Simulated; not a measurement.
# HfS2 (P-3m1): the dielectric response by several routes

How strongly does HfS2 (P-3m1) screen? Routes: perturbation theory, a sum over states and the RPA step of G0W0.

Main program and level: unnamed code; linear response on PBE, plane waves, PAW.

## 1. Starting point

The structure is trigonal, space group P-3m1 (No. 164). Conventional cell: a = 3.635 Å, b = 3.635 Å, c = 5.850 Å, α = 90.00°, β = 90.00°, γ = 120.00°. Hf has 6 S at 2.55 Å nearest. Nearest to S lie 3 Hf at 2.55 Å. Farther neighbours and most contacts between anions are not listed.

Geometry: measured lattice cell, ions relaxed with PBE; the structure entry is the Materials Project's. The runs that relaxed it are not among those shown. Spin-orbit coupling is left out unless a step names it.

## 2. Response to a homogeneous field

ε∞ sets how strongly the crystal screens. Perturbation theory gives it with local fields and without a sum over empty bands.

This step: dielectric response by perturbation theory, PBE, plane waves, PAW; PAW set soft_1.

File input.yaml:

```yaml
crystal:
  lattice:
    - [3.635, 0.0, 0.0]
    - [-1.8175, 3.148002, 0.0]
    - [0.0, 0.0, 5.85]
  atoms:
    - { symbol: Hf, position: [0.0, 0.0, 0.0] }
    - { symbol: S, position: [0.6666666667, 0.3333333333, 0.753059903] }
    - { symbol: S, position: [0.3333333333, 0.6666666667, 0.246940097] }
kpoints:
  mp_grid: { grid: [6, 6, 4] }
hamiltonian:
  xc: pbe
  pseudopotentials: { kind: paw, paw: { folder: soft_1 } }
scf:
  occupations: { method: fixed }
dielectric: {}
```

Command:

```bash
$ dft run input.yaml --threads 3 --pin off --max-ram 92160MiB --backend cuda --events-out ev --progress --plain --runs-dir out --devices 1 --max-vram 13GiB
```

Numbers of over 12 decimals in the logs are rounded to 6 here.

The program printed:

```text
GPUs: using 1 of 1 available (devices: 1).
Engine: dft, x86_64-unknown-linux-gnu
Pseudopotentials: kind: paw
Pseudopotential: Hf, paw, valence charge 26, recommended cutoff 420 eV (normal), soft_1/Hf.paw
Pseudopotential: S, paw, valence charge 6, recommended cutoff 420 eV (normal), soft_1/S.paw
Functional definition: PBE
  parameter kappa = 0.804
  parameter beta = 0.066725
  exchange = pbe_x(kappa = kappa, mu = beta*pi^2/3)
  correlation = pbe_c(beta = beta)
device memory: the entry about to start is reckoned to put 1.4 GiB on a device that reports 41.4 GiB free (of which the cap on the GPU budget leaves the run 13.0 GiB)
GPU FFT provider: cuFFT
GPU libraries: cuBLAS 13.8.2, cuFFT 12.4.0, cuSOLVER 12.3.4
Crystal: 3 atoms, lattice volume = 66.941 Å³
Basis set: ecut = 420 eV, 1315 PW (Γ), exchange–correlation on 50×50×80 points (8 copies of the dense FFT grid, shifted against one another)
Bands: 23, of which v1, the nominal top of the filled ones, is band 19 counted from 1 (18 counted from 0)
Symmetry: 12 space group operations
k-points: 47 of 144 (irreducible under 2 space group operations, time reversal used)
Non-local potential: Hf, projectors of the file, l = 0: 3, l = 1: 2, l = 2: 2, l = 3: 3
Non-local potential: S, projectors of the file, l = 0: 2, l = 1: 2, l = 2: 1
PAW form: soft (Blöchl's): semilocal exchange-correlation on the pseudo side does not see the compensation charge
PAW one-centre angular grid: Hf, 590 points (default); XC on 64 Gauss nodes
PAW one-centre angular grid: S, 110 points (default); XC on 64 Gauss nodes
Initial density: superposition of atomic densities (chi_scale 0.1, normalization cell, long waves kept (reshape's long-wave potential 0.07 eV rms))
Initial wavefunctions: pseudopotential atomic-orbital guess
GPU buffer pool allocated for 25000 grid points (all kernels)
GPU transforms: local potential and band sums: pruned to the plane-wave sphere, on 25×25×40
Functional: x = pbe(κ = 0.804, μ = 0.219515), c = pbe(β = 0.066725)
SCF iter   1: F=—  HF=-17532.465892 eV  |F-HF|=—  |Δ(HF+E_count)|=         —  Δρ=5.92e-2  dr2=6.70e0  ethr=3.10e-3  ⟨swp⟩=4.1  Hψ=4288  notcnv=0  defer=84
preconditioner: auto → Resta (q_TF=auto, 2.483 Å⁻¹)  ε∞=5.0  [insulator: Δε(μ)=0.495 eV  Ē_g=12.360 eV  n_scr=22 (ndim 8)  ℏωp=24.9 eV  f_vac=0.023  ε∞_Penn≈5.0]
SCF iter   2: F=—  HF=-17531.184126 eV  |F-HF|=—  |Δ(HF+E_count)|=    1.28e0  Δρ=2.40e-2  dr2=6.28e-1  ethr=3.10e-3  ⟨swp⟩=3.0  Hψ=2379  notcnv=0  defer=81
SCF iter   3: F=—  HF=-17531.019890 eV  |F-HF|=—  |Δ(HF+E_count)|=   1.64e-1  Δρ=1.16e-2  dr2=1.23e-1  ethr=1.65e-3  ⟨swp⟩=2.0  Hψ=1886  notcnv=0  defer=87
SCF iter   4: F=—  HF=-17530.997876 eV  |F-HF|=—  |Δ(HF+E_count)|=   2.20e-2  Δρ=5.53e-3  dr2=2.05e-2  ethr=3.24e-4  ⟨swp⟩=2.1  Hψ=2079  notcnv=0  defer=87
SCF iter   5: F=—  HF=-17530.999457 eV  |F-HF|=—  |Δ(HF+E_count)|=   1.58e-3  Δρ=1.82e-3  dr2=2.46e-3  ethr=5.39e-5  ⟨swp⟩=2.0  Hψ=1872  notcnv=0  defer=91
SCF iter   6: F=—  HF=-17531.000781 eV  |F-HF|=—  |Δ(HF+E_count)|=   1.32e-3  Δρ=4.50e-4  dr2=1.57e-4  ethr=6.47e-6  ⟨swp⟩=2.0  Hψ=1883  notcnv=0  defer=91
SCF iter   7: F=—  HF=-17531.001120 eV  |F-HF|=—  |Δ(HF+E_count)|=   3.39e-4  Δρ=1.26e-4  dr2=2.17e-5  ethr=4.13e-7  ⟨swp⟩=2.0  Hψ=2008  notcnv=0  defer=71
SCF iter   8: F=—  HF=-17531.001118 eV  |F-HF|=—  |Δ(HF+E_count)|=   2.32e-6  Δρ=3.07e-5  dr2=6.83e-7  ethr=5.72e-8  ⟨swp⟩=2.0  Hψ=1787  notcnv=0  defer=45
SCF iter   9: F=—  HF=-17531.001151 eV  |F-HF|=—  |Δ(HF+E_count)|=   3.33e-5  Δρ=8.50e-6  dr2=6.51e-8  ethr=1.80e-9  ⟨swp⟩=2.4  Hψ=1994  notcnv=0  defer=13
SCF iter  10: F=—  HF=-17531.001151 eV  |F-HF|=—  |Δ(HF+E_count)|=   1.73e-7  Δρ=2.04e-6  dr2=4.29e-9  ethr=1.71e-10  ⟨swp⟩=2.1  Hψ=1818  notcnv=0  defer=15
SCF iter  11: F=—  HF=-17531.001151 eV  |F-HF|=—  |Δ(HF+E_count)|=   8.07e-9  Δρ=7.18e-7  dr2=7.80e-10  ethr=1.13e-11  ⟨swp⟩=2.0  Hψ=1788  notcnv=0  defer=15
SCF iter  12: F=-17531.001151 eV  HF=-17531.001151 eV  |F-HF|=2.18e-11  |Δ(HF+E_count)|=  9.82e-11  Δρ=1.96e-7  dr2=1.90e-11  ethr=1.00e-12  ⟨swp⟩=5.4  Hψ=5457  notcnv=0
SCF 1 converged in 12 iterations: F = -17531.001151 eV  dr2 = 1.90e-11
  greatest PAW one-centre occupation: 0.999 electrons in one spin orbital (limit 2), on the Hf atom at site 0 (counted from 0), in its partial waves of l = 0
the response reads at least the filled bands of the reference SCF and the lowest empty band at each k-point, and that SCF's band table does not vouch for those bands. The notice of the band table in this run's record says why
device memory: the entry about to start is reckoned to put 0.1 GiB on a device that reports 39.0 GiB free (of which the cap on the GPU budget leaves the run 13.0 GiB)
device memory: the entry about to start is reckoned to put 0.9 GiB on a device that reports 38.9 GiB free (of which the cap on the GPU budget leaves the run 13.0 GiB)
DFPT response loops at Γ: preconditioner auto → Resta (q_TF=auto, 2.483 Å⁻¹)  ε∞=7.8 (no band partly filled); β = 1.00, the filter's whole step (`scf.mixing.beta` (0.50) is not read by the response loops at its default; to damp them type it under 1.00, their step now; it binds the ground state too); Broyden in place of MSR1
── the response to a field inside a basis, on 12×12×8 k-points: an SCF that follows is theirs, and a resumed run solves both again ──
device memory: the entry about to start is reckoned to put 0.5 GiB on a device that reports 41.9 GiB free (of which the cap on the GPU budget leaves the run 13.0 GiB)
GPU FFT provider: cuFFT
GPU libraries: cuBLAS 13.8.2, cuFFT 12.4.0, cuSOLVER 12.3.4
Bands: 20, of which v1, the nominal top of the filled ones, is band 19 counted from 1 (18 counted from 0)
k-points: 312 of 1152 (irreducible under 4 space group operations)
Initial density: handed on by an earlier stage of this run
Initial wavefunctions: pseudopotential atomic-orbital guess (no wavefunctions were taken with the density)
GPU buffer pool allocated for 25000 grid points (all kernels)
GPU transforms: band sums: pruned to the plane-wave sphere, on 25×25×40
Eigensolver: Dense (312 Hₖ)
SCF iter   1: F=—  HF=-17531.007486 eV  |F-HF|=—  |Δ(HF+E_count)|=         —  Δρ=3.87e-4  dr2=1.57e-4  ethr=1.00e-1
preconditioner: auto → Resta (q_TF=auto, 2.483 Å⁻¹)  ε∞=7.1  [insulator: Δε(μ)=1.054 eV  Ē_g=10.047 eV  n_scr=22 (ndim 8)  ℏωp=24.9 eV  f_vac=0.064  ε∞_Penn≈7.1]
SCF iter   2: F=—  HF=-17531.007450 eV  |F-HF|=—  |Δ(HF+E_count)|=   3.54e-5  Δρ=1.73e-4  dr2=2.06e-5  ethr=4.14e-7
SCF iter   3: F=—  HF=-17531.007447 eV  |F-HF|=—  |Δ(HF+E_count)|=   2.93e-6  Δρ=5.66e-5  dr2=1.55e-6  ethr=5.41e-8
SCF iter   4: F=—  HF=-17531.007448 eV  |F-HF|=—  |Δ(HF+E_count)|=   5.08e-7  Δρ=1.67e-5  dr2=2.17e-7  ethr=4.07e-9
SCF iter   5: F=-17531.007447 eV  HF=-17531.007447 eV  |F-HF|=3.97e-9  |Δ(HF+E_count)|=   2.34e-7  Δρ=8.64e-6  dr2=4.15e-8  ethr=5.72e-10
SCF 1 converged in 5 iterations: F = -17531.007447 eV  dr2 = 4.15e-8
device memory: the entry about to start is reckoned to put 0.1 GiB (of the 0.4 GiB reckoned in all, the device holds 0.3 GiB already) on a device that reports 50.1 GiB free (of which the cap on the GPU budget leaves the run 12.7 GiB)
device memory: the entry about to start is reckoned to put 3.0 GiB on a device that reports 49.6 GiB free (of which the cap on the GPU budget leaves the run 12.9 GiB)
DFPT response loops at Γ: preconditioner auto → Resta (q_TF=auto, 2.483 Å⁻¹)  ε∞=7.5 (no band partly filled); β = 1.00, the filter's whole step (`scf.mixing.beta` (0.50) is not read by the response loops at its default; to damp them type it under 1.00, their step now; it binds the ground state too); Broyden in place of MSR1
SCF converged after 12 iterations
Free energy (F): -17531.001151 eV
Harris-Foulkes:  -17531.001151 eV  (|F-HF|=2.18e-11)
Internal energy: -17531.001151 eV  (E = F + TS)
E sigma→0 (E₀):  -17531.001151 eV
Fermi energy:    8.551456 eV
--- Per-component energies (eV) ---
  E_band       = -230.996956
  E_kinetic    = 616.192072
  E_local      = -9429.318967  (includes V_loc(G=0)·N_el)
  E_nonlocal   = 130.031631
  E_hartree    = 4475.224986
  E_xc         = -443.951439
  E_vxc        = -419.639855  (∫ρ·V_xc dr)
  E_paw        = -8914.753370  (= ΣΔE_a)
  E_vpaw       = -78.712042  (= ΣTr[D̂ρ^β])
  E_aug_tail   = 0.000081  (compensation charges beyond the density's cutoff)
  E_ewald      = -3964.426145
  E_smearing   = -0.000000  (= −TS)
  E_closure    = 0.000000  (closes the sum)
  Σ components = -17531.001151   (vs F -17531.001151, Δ=0.00e0)
--- Band table (eV; the first three rows and the last of 47) ---
  k-point 0: bands = [... 15 lower, 5.6909, 8.4037, 8.4037, 8.5515, 10.4421, 10.4421, 11.0642, 13.8289]
  k-point 1: bands = [... 15 lower, 5.7126, 7.6572, 8.3303, 8.3303, 10.4189, 10.4189, 11.2460, 14.0475]
  k-point 2: bands = [... 15 lower, 5.7352, 6.6548, 8.2585, 8.2585, 10.3953, 10.3953, 11.3203, 14.2898]
  k-point 46: bands = [... 15 lower, 5.8389, 6.1794, 6.4452, 6.9774, 10.6021, 11.7946, 12.4829, 13.9435]
--- Dielectric response (ions clamped): 3 representative field directions + reference, inside a basis on a mesh of 1152 k-points (Σ response iterations 18) ---
  ε∞ (high-frequency dielectric tensor):
       10.220881    -0.000000     0.000000
        0.000000    10.220881    -0.000000
        0.000000    -0.000000     5.280355
  Born effective charges Z* (e; rows j = field, columns β = displacement):
    site 0:
         6.69796   -0.00000   -0.00000
        -0.00000    6.69796   -0.00000
         0.00000   -0.00000    1.89362
    site 1:
        -3.34898    0.00000    0.00000
         0.00000   -3.34898    0.00000
         0.00000    0.00000   -0.94681
    site 2:
        -3.34898    0.00000    0.00000
         0.00000   -3.34898    0.00000
        -0.00000    0.00000   -0.94681
  Z* charge neutrality: 2.596e-3 e pre-enforcement
  solved inside a basis spanned on kpoints, on 12×12×8 k-points, its susceptibility summed on 16×16×8: ε∞ is read to err by 3.7e-2, Z* by 4.3e-2 e (field_mesh: kpoints solves on kpoints); Z* is corrected for what the basis lacks
```

Elapsed: 90 s, on 1 × NVIDIA H100 80GB HBM3 (shared by 6 runs) with 3 threads of AMD EPYC 7R13 (Zen 3), shared host; peak memory 3.1 GiB.

Numbers from this step:

* stated error of ε∞: 0.037

One over ε∞ averages 0.13, well under the quarter of exact exchange in PBE0, which by this rule of thumb may open the gap too far.

High-frequency dielectric tensor:

```
10.22  0.00  0.00
 0.00 10.22  0.00
 0.00  0.00  5.28
```

Born effective charge (e), principal values of the symmetric part by kind of site:

```csv
atom,atoms with these values,low,middle,high,mean
Hf1,1,1.89,6.70,6.70,5.10
S2,2,-3.35,-3.35,-0.95,-2.55
```

In full for Hf1:

```
6.70 0.00 0.00
0.00 6.70 0.00
0.00 0.00 1.89
```

## 3. Independent-particle spectrum

The independent-particle spectrum shows where the oscillator strength lies, before excitons and local fields.

This step: independent-particle optics on PBE, plane waves, PAW; PAW set soft_1.

input.yaml: that of step 2 with these lines changed.

```diff
@@ -10,3 +10,3 @@
 kpoints:
-  mp_grid: { grid: [6, 6, 4] }
+  mp_grid: { grid: [12, 12, 4] }
 hamiltonian:
@@ -16,2 +16,4 @@
   occupations: { method: fixed }
-dielectric: {}
+  n_extra_bands: 45
+output:
+  optics: { e_range: [0, 25], de: 0.1, sigma: 0.2 }
```

The program printed:

```text
[...]
GPUs: using 1 of 1 available (devices: 1).
[...]
GPU FFT provider: cuFFT
GPU libraries: cuBLAS 13.8.2, cuFFT 12.4.0, cuSOLVER 12.3.4
Crystal: 3 atoms, lattice volume = 66.941 Å³
Basis set: ecut = 420 eV, 1315 PW (Γ)
Bands: 64, of which v1, the nominal top of the filled ones, is band 19 counted from 1 (18 counted from 0)
[... 1 set-up line as in the run before ...]
[...]
k-points: 69 of 576
[...]
GPU buffer pool allocated for 25000 grid points (all kernels)
[...]
SCF iter   1: F=—  HF=-17532.482667 eV  |F-HF|=—  |Δ(HF+E_count)|=         —  Δρ=5.93e-2  dr2=6.77e0  ethr=3.10e-3  ⟨swp⟩=4.4  Hψ=15286  notcnv=0  defer=2896
[...]
SCF iter  12: F=-17531.011868 eV  HF=-17531.011868 eV  |F-HF|=3.64e-12  |Δ(HF+E_count)|=  2.18e-11  Δρ=7.28e-8  dr2=3.26e-12  ethr=1.00e-12  ⟨swp⟩=12.5  Hψ=31499  notcnv=0
SCF 1 converged in 12 iterations: F = -17531.011868 eV  dr2 = 3.26e-12
[...]
Optics k sum: 0 of 69 k-points
Optics k sum: 4 of 69 k-points
[...]
Optics k sum: 69 of 69 k-points
[...]
SCF converged after 12 iterations
Free energy (F): -17531.011868 eV
[...]
Internal energy: -17531.011868 eV  (E = F + TS)
E sigma→0 (E₀):  -17531.011868 eV
Fermi energy:    8.552817 eV
[...]
--- Band table (eV; the first three rows and the last of 69) ---
  k-point 0: bands = [... 15 lower, 5.6892, 8.3990, 8.3990, 8.5473, 10.4455, 10.4455, 11.0681, 13.8288, ... 41 higher]
  k-point 1: bands = [... 15 lower, 5.7110, 7.6536, 8.3256, 8.3256, 10.4222, 10.4222, 11.2494, 14.0474, ... 41 higher]
  k-point 2: bands = [... 15 lower, 5.7335, 6.6513, 8.2539, 8.2539, 10.3986, 10.3986, 11.3233, 14.2897, ... 41 higher]
  k-point 68: bands = [... 15 lower, 4.7657, 6.2543, 6.6812, 6.6812, 11.2455, 11.7954, 11.7954, 14.7209, ... 41 higher]
```

It took 90 s on 1 × NVIDIA H100 80GB HBM3 (shared by 6 runs) with 3 threads; peak memory 1.6 GiB.

This step gave:

```
ε∞ without local fields (xx, yy, zz)                                   : 10.91, 10.91, 7.810
electrons in the f-sum (xx, yy, zz)                                    : 22.50, 22.50, 22.50
bands in the explicit sum (the static value is completed to all bands) : 64
```

The sum gives ε∞ = 10.91 and 7.81 without local fields.

The ε₂ has structure finer than the step of the table below, so its rows give means over 1 eV, whole bins alone (the curve runs from 0 to 25 eV). Peaks (eV: height): xx=yy 2.6: 25.4, 6.2: 10.1; zz 2.1: 5.89, 6.0: 8.78, 8.6: 8.45, 13.7: 3.07.

Independent particles, no local fields, Gaussian width 0.2 eV. The ε₂ by photon energy; means over each step:

```csv
photon energy (eV),xx=yy,zz
1,5.1e-4,0.00164
2,7.20,3.68
3,13.9,4.36
4,3.64,3.73
5,6.55,4.94
6,9.81,8.01
7,7.51,7.43
8,5.02,7.61
9,4.11,6.72
10,3.63,2.92
11,2.03,2.23
12,2.06,1.92
13,1.96,2.22
14,1.83,2.42
15,1.43,1.18
16,1.03,0.948
17,0.529,0.610
18,0.348,0.450
19,0.232,0.296
20,0.185,0.169
21,0.146,0.162
22,0.128,0.149
23,0.115,0.131
24,0.109,0.128
```

The loss function has structure finer than the step of the table below, so its rows give means over 1 eV, whole bins alone (the curve runs from 0 to 25 eV). Peaks (eV: height): xx=yy 19.9: 5.35; zz 20.0: 6.40.

Independent particles, no local fields, Gaussian width 0.2 eV. Table of loss function by photon energy; means over each step:

```csv
photon energy (eV),xx=yy,zz
1,0,1.8e-5
2,0.0104,0.0328
3,0.0949,0.0741
4,0.141,0.0728
5,0.0717,0.0606
6,0.0922,0.0908
7,0.132,0.118
8,0.191,0.128
9,0.230,0.129
10,0.231,0.219
11,0.367,0.367
12,0.466,0.493
13,0.475,0.450
14,0.467,0.315
15,0.510,0.499
16,0.564,0.604
17,0.835,0.985
18,1.39,1.38
19,3.50,2.65
20,4.69,4.96
21,2.39,2.17
22,1.11,1.19
23,0.630,0.698
24,0.428,0.468
```

## 4. RPA screening from the G0W0 run

Now the one-shot GW correction: screening in the RPA, then the self-energy of the levels asked for. This step takes PAW set soft_1 files.

This step: G0W0 on PBE, plane waves, PAW; PAW set soft_1.

input.yaml, the sections that differ from step 3:

```yaml
kpoints:
  mp_grid: { grid: [6, 6, 4] }
scf:
  occupations: { method: fixed }
gw:
  n_empty_bands: 429
  ecut_chi: 200.0
  qp_bands: [v2, c2]
  qp_kpoints: band_edges
  screening: { model: contour_deformation }
# crystal, hamiltonian: as in step 3
# output: removed
```

The program printed:

```text
GPUs: using 1 of 1 available (devices: 1).
[...]
GPU FFT provider: cuFFT
GPU libraries: cuBLAS 13.8.2, cuFFT 12.4.0, cuSOLVER 12.3.4
Crystal: 3 atoms, lattice volume = 66.941 Å³
Basis set: ecut = 420 eV, 1315 PW (Γ)
Bands: 23, of which v1, the nominal top of the filled ones, is band 19 counted from 1 (18 counted from 0)
[... 1 set-up line as in the run before ...]
[...]
k-points: 24 of 144
[...]
1    21     10.4188   -10.7349    -4.8241   -15.8722  0.7529    10.7343    10.7321  root
[...]
23    18      6.6836   -18.6496     2.3684   -15.6034  0.7079     5.9934     6.0058  root
    23    19      6.6836   -18.6496     2.3684   -15.6034  0.7079     5.9934     6.0058  root
    23    20     11.2409   -10.4860    -5.3237   -16.1276  0.7402    11.5615    11.5588  root
    23    21     11.7936   -10.5415    -5.2701   -16.0866  0.7288    12.0707    12.0686  root
[key lines of the parts left out:]
SCF converged after 9 iterations
Free energy (F): -17531.001209 eV
Fermi energy:    8.551468 eV
```

The job ended after 57 s (1 × NVIDIA H100 80GB HBM3 (shared by 6 runs) with 3 threads; peak memory 2 GiB).

This step gave:

- bands summed: 448
- RPA ε∞ on this mesh (eigenvalues): 4.987, 11.44, 11.44
- plane waves in the screening matrix: 415
- G0W0 gap on the mesh: 1.913 eV
- k of the valence top: 0, 0, 0
- k of the conduction bottom: 0, -0.5, -0.5
- starting gap on the mesh: 0.9897 eV
- least direct G0W0 gap on the computed points: 2.824 eV

The gap on the mesh goes from 0.99 eV to 1.91 eV, a correction of +0.92 eV. Between the two edge states, bare exchange in place of the xc potential would open the gap by 6.70 eV, and correlation takes back 5.78 eV.

Mean over the mesh in bins of 0.25 1/Å. The static inverse dielectric function, diagonal by length of q+G:

length of q+G (Å⁻¹), static inverse dielectric function, diagonal and a bar from the least value:
```
     0.32      0.161 
     0.48      0.188 #
     1.00      0.318 ######
     1.24      0.392 ########
     1.51      0.469 ###########
     2.01      0.602 ################
     2.25      0.658 ##################
     2.50      0.706 ####################
     3.00      0.782 #######################
     3.25      0.813 ########################
     3.51      0.840 #########################
     4.01      0.886 ##########################
     4.25      0.903 ###########################
     4.50      0.919 ###########################
     5.00      0.943 ############################
     5.25      0.952 #############################
     5.51      0.960 #############################
     6.01      0.972 #############################
     6.25      0.976 ##############################
     6.50      0.980 ##############################
     7.00      0.987 ##############################
     7.19      0.988 ##############################
```

## 5. The values together

Times are wall times on 1 × NVIDIA H100 80GB HBM3 (shared by 6 runs) with 3 threads of AMD EPYC 7R13 (Zen 3), shared host, good to a factor of about two.

```csv
method,mesh,"ε∞, low",middle,high,mean,time
perturbation theory (local fields and xc kernel),6×6×4 (response on 1152 points),5.28,10.22,10.22,8.57,90 s
sum over states (no local fields),12×12×4,7.81,10.91,10.91,9.88,90 s
"RPA with local fields, on the GW mesh",6×6×4,4.99,11.44,11.44,9.29,57 s
```

## 6. What came out

| Property | Result |
| --- | --- |
| perturbation theory (local fields and xc kernel) | 5.28, 10.22, 10.22 |
| sum over states (no local fields) | 7.81, 10.91, 10.91 |
| RPA with local fields, on the GW mesh | 4.99, 11.44, 11.44 |

**Reading.** Mean Born effective charge: Hf1 5.10, S2 -2.55 e. The most distinct maxima of the ε₂ (xx=yy) lie at 2.6 and 6.2 eV, the highest at 2.6 eV. The loss function (xx=yy) has its highest peak at 19.9 eV. The sum without local fields gives 9.88 in the mean against 8.57 by perturbation theory; local fields lower ε∞ and the xc kernel gives part of it back, though the sum also carries the error of its own mesh. The RPA values on the 6×6×4 mesh average 1.08 times those of perturbation theory (means 9.29 and 8.57, which can hide unlike anisotropies). Without the xc kernel RPA should lie a little lower; it lies higher here. Perturbation theory sums its response on a denser mesh of its own, so the coarser sum of the GW run is the likely cause. PBE usually puts the gap too low, which tends to raise ε∞. Ions are clamped, so the lattice part of the static constant is not in these numbers.

[Paths, hosts, dates, memory and timing lines, banners, echoed tables and standing remarks are left out of the program output.]

[Logs are printed without paths, hosts, clocks, repeated set-up lines and the standing remarks that a program may print on its own settings, such as how far it seeks lower states.]

[Runs of the session that timed out or met a known fault of the program may be left out.]

[Cells called generated may have been cut or substituted from an entry of the Crystallography Open Database or the Materials Project.]

[Hosts, paths, dates, database ids (printed as entryN), source tags and the programs' standing remarks are cut or masked in the printed files.]
